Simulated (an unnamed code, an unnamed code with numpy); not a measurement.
Computed results, one entry a study.

```
Carriers in TiO2
1.0
     4.78049    0.00000   -0.00814
     0.00000    4.86144    0.00000
    -0.86551    0.00000    4.92713
Ti O
4 8
Direct
  0.27864 0.44498 0.71362
  0.72136 0.94498 0.78638
  0.72136 0.55502 0.28638
  0.27864 0.05502 0.21362
  0.44376 0.74140 0.96939
  0.55624 0.24140 0.53061
  0.55624 0.25860 0.03061
  0.44376 0.75860 0.46939
  0.06519 0.32785 0.34668
  0.93481 0.82785 0.15332
  0.93481 0.67215 0.65332
  0.06519 0.17215 0.84668
# method: DFT PBEsol, scalar-relativistic, plane waves, PAW; PAW set soft_1
# program: the unnamed code and the unnamed code with numpy post-processing
# settings of one run: cutoff 600 eV, 6×6×6 k-mesh, fixed occupations, PAW set soft 1
# cost: 7 runs, 2.3 min in all on 4 threads of Intel Xeon 6975P-C (Granite Rapids), shared host (the runs of this entry)
# notes: At 300 K and 1e18 cm⁻³ the electrons give a Lorenz number of 2.20e-8 V²/K², against 1.86e-8 for one parabolic band: non-parabolic or further bands raise it, and so does an edge that the interpolation resolves poorly, so the value is rough. Semilocal functionals usually give gaps that are too small, and light masses that are too light along with them.
# gap: 2.250 eV, indirect
# valence-band maximum: Γ
# conduction-band minimum: Y
# electron masses (mₑ): 1.24, 1.52, 6.68
# hole masses along [100], from the top branch down (mₑ): 0.921, 0.615
# hole masses along [001], from the top branch down (mₑ): 29.7, 0.776
# Seebeck coefficient at 300 K, n-type 1e19 cm⁻³ (x, y, z): -491, -453, -489 µV/K
# Seebeck coefficient at 300 K, p-type 1e19 cm⁻³ (x, y, z): 496, 515, 497 µV/K
```

[Launcher and loader lines and one remark on files are left out of these logs.]

[Logs are printed without paths, hosts, clocks, repeated set-up lines and the standing remarks that a program may print on its own settings, such as how far it seeks lower states.]

[Hosts, paths, dates, database ids (printed as entryN), source tags and the programs' standing remarks are cut or masked in the printed files.]
